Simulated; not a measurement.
# Ru_C in C (Fd-3m), charge −1, part 2 of 2

Aim: the structure, spin and electronic states of Ru_C in C (Fd-3m) with charge −1. The model is a cell of 128 host atoms with 1 C taken out and 1 Ru put in.

Plane-wave PAW DFT, PBEsol; relaxation and single points of a defect supercell at fixed charge in a uniform background.

So far: The starting structure; Relaxation, PBEsol.

## (3) Single point

Level of this step: plane-wave PAW DFT, PBEsol; single point of a charged defect supercell on the structure relaxed with PBEsol; PAW set soft_1.

The relaxed structure is kept and the sampling changed to a 2×2×2 shifted mesh. This run also reports how far each state near the gap is spread, and the spin density at the nuclei.

The sampling is now a 2×2×2 shifted mesh.

Contents of qm1_M1.point/input.yaml:

```yaml
crystal:
  checkpoint: "../qm1_M1.relax.run"
  host: checkpoint
total_charge: -1
basis:
  ecutwfc: 420
  xc_grid: 2
hamiltonian:
  xc: pbesol
  pseudopotentials: { kind: paw, paw: { folder: soft_1 }, xc_functional: pbe }
kpoints:
  mp_grid: { grid: [2, 2, 2], shift: [0.5, 0.5, 0.5] }
magnetization:
  spin_polarized: true
  initial_magnetization: 1
  spin_locking: { lock_magnetization: hard }
scf:
  occupations: { method: fermi_dirac, width: 0.01 }
  max_iter: 100
output:
  forces: true
  eigenvalues: true
  charged_corrections:
    epsilon: 5.87
    static_epsilon: 5.87
    defect_position: [0.5, 0.5, 0.5]
  eigenstates: { localisation: true }
  populations: true
  efg: {}
checkpoint:
  read: "../qm1_M1.relax.run"
  write: "../qm1_M1.point.run"
  compress: false
  write_wavefunctions: false
  write_every: 100000
```

Command:

```
dft run input.yaml --threads 4 --pin off --max-ram 7536MiB --backend cpu --events-out ev --progress --plain --runs-dir out
```

Numbers of over 12 decimals in the logs are rounded to 6 here.

Output:

```text
[...]
Warning: the atoms were moved onto the symmetric positions of the space group found under crystal.symmetry.tolerance 1.0e-5 (fractional; [...]
Warning: checkpoint.read: the run can stay near the saved state's solution: 98 site(s) moved relative to the saved geometry (max |Δs| = 6.615e-6 fractional); [...]
crystal.checkpoint: the structure is that of <dir>, a `relax` run, at its step 9: its result, under pbesol at a charge of -1 e; 128 atoms read, 0 with a starting moment; crystal.structure_sha256 for this input is
Ru: output.efg is read without spin–orbit coupling, which moves field gradients at and beside such atoms by some per cent and up to a factor of two; PAW files take it under magnetization.noncollinear and magnetization.spin_orbit
[...]
Crystal: 128 atoms, lattice volume = 718.100 Å³
Basis set: ecut = 420 eV, 14163 PW (Γ), exchange–correlation on 144×144×144 points (8 copies of the dense FFT grid, shifted against one another)
Bands: 391, of which v1, the nominal top of the filled ones, is band 263 counted from 1 (262 counted from 0)
Symmetry: 6 space group operations
[...]
k-points: 2 of 8 (time reversal used)
[...]
Starting moments: Σ|m| = 1 μB on 128 of 128 sites; this step starts from the density that it was given
[...]
iter 1 solved again at ethr=6.76e-6 eV; its pass at ethr=3.10e-3 eV (dr2=3.55e-2 eV) is discarded
[...]
SCF iter   7: F=-37116.310233 eV  HF=-37116.310233 eV  |F-HF|=1.86e-9  |Δ(HF+E_count)|=   8.05e-8  Δρ=8.99e-7 (↑7.87e-7 ↓8.99e-7)  dr2=1.33e-8  dr2_m=5.18e-10  M=1.000 μB ∫|m|=1.036 μB  ethr=1.90e-11  ⟨swp⟩=9.8  Hψ=5992  notcnv=0
SCF 1 converged in 7 iterations: F = -37116.310233 eV  dr2 = 1.33e-8
[...]
SCF converged after 7 iterations
Stability checked in part: among states of this total moment the steps that led to this state did not find it unstable. No probe was made; neither looks for a lower state of another moment (fixed_total_moment; see scf.lower_state_search)
Magnetization: 1.0000 μB (263.0000 up, 262.0000 down)
Absolute magnetization: 1.0372 μB (∫|ρ↑−ρ↓|, with the PAW one-centre terms)
[...]
Per-site moments (μB) at R_I (Å): [(0.000192536, 0.634603), (0.000254436, 0.634267), (0.000280355, 0.634171), [... 125 left out ...]
Free energy (F): -37116.310233 eV
[...]
Internal energy: -37116.310233 eV  (E = F + TS)
E sigma→0 (E₀):  -37116.310233 eV
Entropy (-TS):   -0.000000 eV (-0.000 meV/atom)
Fermi energy:    17.777016 (↑ 17.828369, ↓ 16.499637) eV
[...]
--- Forces (eV/Å), atoms counted from 1 ---
  atom   1  C      0.03545972     0.03545972     0.03545972
  atom   2  C     -0.03807006    -0.03807006    -0.03807006
  [... 51 atoms left out ...]
  atom  54  C     -0.03052404     0.04776582     0.04776582
  atom  55  C      0.12934719    -0.14261972    -0.08396318
  [... 5 atoms left out ...]
  atom  61  C      0.12934719    -0.08396318    -0.14261972
  [... 16 atoms left out ...]
  atom  78  C      0.04776582    -0.03052404     0.04776582
  [... 5 atoms left out ...]
  atom  84  C      0.04776582     0.04776582    -0.03052404
  atom  85  Ru     0.05747964     0.05747964     0.05747964
  atom  86  C     -0.13856280    -0.13856280    -0.13856280
  [... 4 atoms left out ...]
  atom  91  C     -0.14261972    -0.08396318     0.12934719
  [... 17 atoms left out ...]
  atom 109  C     -0.08396318     0.12934719    -0.14261972
  [... 5 atoms left out ...]
  atom 115  C     -0.08396318    -0.14261972     0.12934719
  [... 13 atoms left out ...]
  max |Σ_I F_I| component: 1.84e-5 eV/Å
--- PAW observables at the nuclei: V_zz in 10²¹ V/m², potentials from the cell's mean, atoms counted from 1 ---
  [... 106 lines on atoms farther from the defect left out ...]
  atom  54  C  V_zz =    -2.547454   η = 0.1439   by run symmetry: allowed
            electrostatic potential = -421.134983 V   contact ρ = 860.244658 e/Å³   contact ρ_s (e/Å³): all electrons -0.012295, valence +0.000911
  atom  55  C  V_zz =    -0.739585   η = 0.2161   by run symmetry: allowed
[...]
atom  61  C  V_zz =    -0.739585   η = 0.2161   by run symmetry: allowed
[...]
atom  78  C  V_zz =    -2.547454   η = 0.1439   by run symmetry: allowed
[...]
atom  84  C  V_zz =    -2.547454   η = 0.1439   by run symmetry: allowed
[...]
atom  85  Ru V_zz =   -24.240251   η = 0.0000   by run symmetry: allowed
[...]
atom  86  C  V_zz =    -4.275606   η = 0.0000   by run symmetry: allowed
[...]
atom  91  C  V_zz =    -0.739585   η = 0.2161   by run symmetry: allowed
[...]
atom 109  C  V_zz =    -0.739585   η = 0.2161   by run symmetry: allowed
[...]
atom 115  C  V_zz =    -0.739585   η = 0.2161   by run symmetry: allowed
[...]
--- Charged-cell corrections in eV (Makov–Payne, q = -1.000 e, ε = 5.870) ---
[...]
E_corr1          = +0.395605  (monopole, q²α_M/2εL)
[...]
--- Band table (eV) ---
[...]
[... further k-points left out ...]
--- Löwdin populations: 128 sites ---
  site symbol       q [e]    m [muB]
     0      C      3.9927     0.0005
     1      C      3.9925     0.0006
  [... 51 atoms left out ...]
    53      C      4.1063     0.0176
    54      C      4.0054     0.0037
  [... 5 atoms left out ...]
    60      C      4.0054     0.0037
  [... 16 atoms left out ...]
    77      C      4.1063     0.0176
  [... 5 atoms left out ...]
    83      C      4.1063     0.0176
    84     Ru     15.5346     0.2466
    85      C      4.1787     0.2599
  [... 4 atoms left out ...]
    90      C      4.0054     0.0037
  [... 17 atoms left out ...]
   108      C      4.0054     0.0037
  [... 5 atoms left out ...]
   114      C      4.0054     0.0037
  [... 13 atoms left out ...]
  spilling = 0.003443 (of n_electrons = 525.000000)
```

Elapsed: 2 min, on 4 threads of Arm Neoverse V1, shared host; peak memory 5 GiB; 7.2 min of CPU time.

Under PBEsol at a 2×2×2 shifted mesh the largest force component on this structure is 0.14 eV/Å, so it isn't at rest in these settings.

From eigenstates.tsv, first k-point; energies on the run's zero. The participation number counts the atoms that a state is spread over, of 128; bands count from 0.

```csv
spin,band,energy (eV),occupation,participation,largest share on,share
down,256,12.921,1.00,60.3,C54,0.05
down,257,13.412,1.00,15.8,Ru85,0.17
down,258,13.539,1.00,121.1,Ru85,0.03
down,259,13.539,1.00,121.1,Ru85,0.03
down,260,14.913,1.00,2.4,Ru85,0.64
down,261,14.913,1.00,2.4,Ru85,0.64
down,262,17.875,0.00,14.9,Ru85,0.19
down,263,18.185,0.00,51.7,Ru85,0.10
down,264,18.185,0.00,51.7,Ru85,0.10
down,265,18.386,0.00,122.0,C44,0.01
down,266,18.386,0.00,122.0,C44,0.01
up,257,13.263,1.00,29.3,Ru85,0.13
up,258,13.529,1.00,121.5,Ru85,0.02
up,259,13.529,1.00,121.5,Ru85,0.02
up,260,14.817,1.00,2.4,Ru85,0.64
up,261,14.817,1.00,2.4,Ru85,0.64
up,262,17.539,1.00,11.7,Ru85,0.22
up,263,18.149,0.00,42.8,Ru85,0.11
up,264,18.149,0.00,42.8,Ru85,0.11
up,265,18.376,0.00,118.3,C87,0.01
up,266,18.376,0.00,118.3,C117,0.01
up,267,18.409,0.00,115.9,C43,0.02
```

Under PBEsol at the first k-point of a 2×2×2 shifted mesh, the highest filled state is spin up, spread over 12 of 128 atoms, and the lowest empty one, 0.34 eV above it, is spin down, spread over 15 of 128 atoms.

Valence electrons by atom (Löwdin), nearest atoms first, with the excess over far atoms of the same element, which can also hold differences between inequivalent host sites (the log counts sites from 0):

```csv
atom,distance from the centre (Å),electrons,excess
Ru85,0.14,15.535,-
C84,1.77,4.106,0.113
C54,1.77,4.106,0.113
C78,1.77,4.106,0.113
C86,1.95,4.179,0.186
C91,2.55,4.005,0.012
C61,2.55,4.005,0.012
C115,2.55,4.005,0.012
```

The largest moments in the atoms' spheres: Ru85 0.13, C86 0.10, C118 0.01, C94 0.01, C88 0.01, C54 0.01 μB.

Isotropic hyperfine couplings from the contact spin densities (Fermi contact term with core polarisation, no dipolar part), the largest:

```csv
atom,isotope,distance from the centre (Å),contact spin density (e/Å³),A (MHz)
C86,13C,1.95,0.301,50.1
C88,13C,3.92,0.252,42.0
C94,13C,3.92,0.252,42.0
C118,13C,3.92,0.252,42.0
C22,13C,3.90,0.104,17.3
C70,13C,3.90,0.104,17.3
C82,13C,3.90,0.104,17.3
C53,13C,2.56,0.0849,14.1
C77,13C,2.56,0.0849,14.1
C83,13C,2.56,0.0849,14.1
```

From the caveats of place-levels on the PBEsol run of this state at a 2×2×2 shifted mesh, each cut to its opening words:

- charge −1 (1 μB): a band-filling correction moves a carrier to the host's band edge, which changes its energy by -0.088 eV
- charge −1 (1 μB): its alignment with the host at atomic sites is doubtful: the mean over the far sites moves by +0.0558 eV from their farther parts to their nearer, more than [...]

## (4) Outcome

```yaml
charge: −1
total_moment: 1.00 μB, locked in the input
energy_gained_in_the_first_finished_relaxation_of_this_state_as_set_up: 14.72 eV, from the randomly displaced start
largest_displacement_from_the_ideal_sites: 0.41 Å
neighbours_of_ru85: C 1.81, C 1.83, C 1.83, C 1.83, C 2.47, C 2.47, C 2.47 Å
move_of_ru85_off_its_site: 0.14 Å
highest_filled_state_at_the_first_k_point: spin up, spread over 12 of 128 atoms
lowest_empty_state_at_the_first_k_point: 0.34 eV above it, spin down, spread over 15 of 128 atoms
```

What this shows: At charge −1 the cell relaxes by 14.72 eV from its start (a figure that depends in part on that start) in its first finished relaxation; after the last one (PBEsol) atoms stand up to 0.41 Å from the ideal sites; at the first k-point the highest filled state is spread over 12 of 128 atoms and the lowest empty one lies 0.34 eV above it. place-levels (PBEsol) holds charge −1 at 1 μB, and puts (0/−1) at 4.11 eV (with band filling) above the valence top, with a gap of 4.02 eV. The energy fell by 14.718 eV from the randomly displaced start; against the sites as typed, C86 ends farthest off, by 0.41 Å, once the mean shift is taken out. Against a neutral run at the same places, place-levels reads the difference in charge as narrow (1.15 Å where it is widest against the cell, wide from 1.42 Å); the carrier so read can be that of either run. Under PBEsol at a 2×2×2 shifted mesh, the place-levels run that reads this state adds a band-filling term of -0.09 eV, which it does where it finds carriers beyond a band edge of the host. Limits: PBEsol makes the gap too small and tends to spread out bound carriers; spin–orbit coupling, which can matter with heavy atoms, is left out; force components of up to 0.14 eV/Å remain in a run at the final settings.

[Logs are printed without paths, hosts, clocks, repeated set-up lines and the standing remarks that a program may print on its own settings, such as how far it seeks lower states.]

[Hosts, paths, dates, database ids (printed as entryN), source tags and the programs' standing remarks are cut or masked in the printed files.]

[A defect's name tells the site on which it was built; relaxed atoms can leave that site.]

[For some hosts the program warned that the k-mesh of the response run may be too coarse for force constants and the static dielectric constant; such warnings are not shown here.]
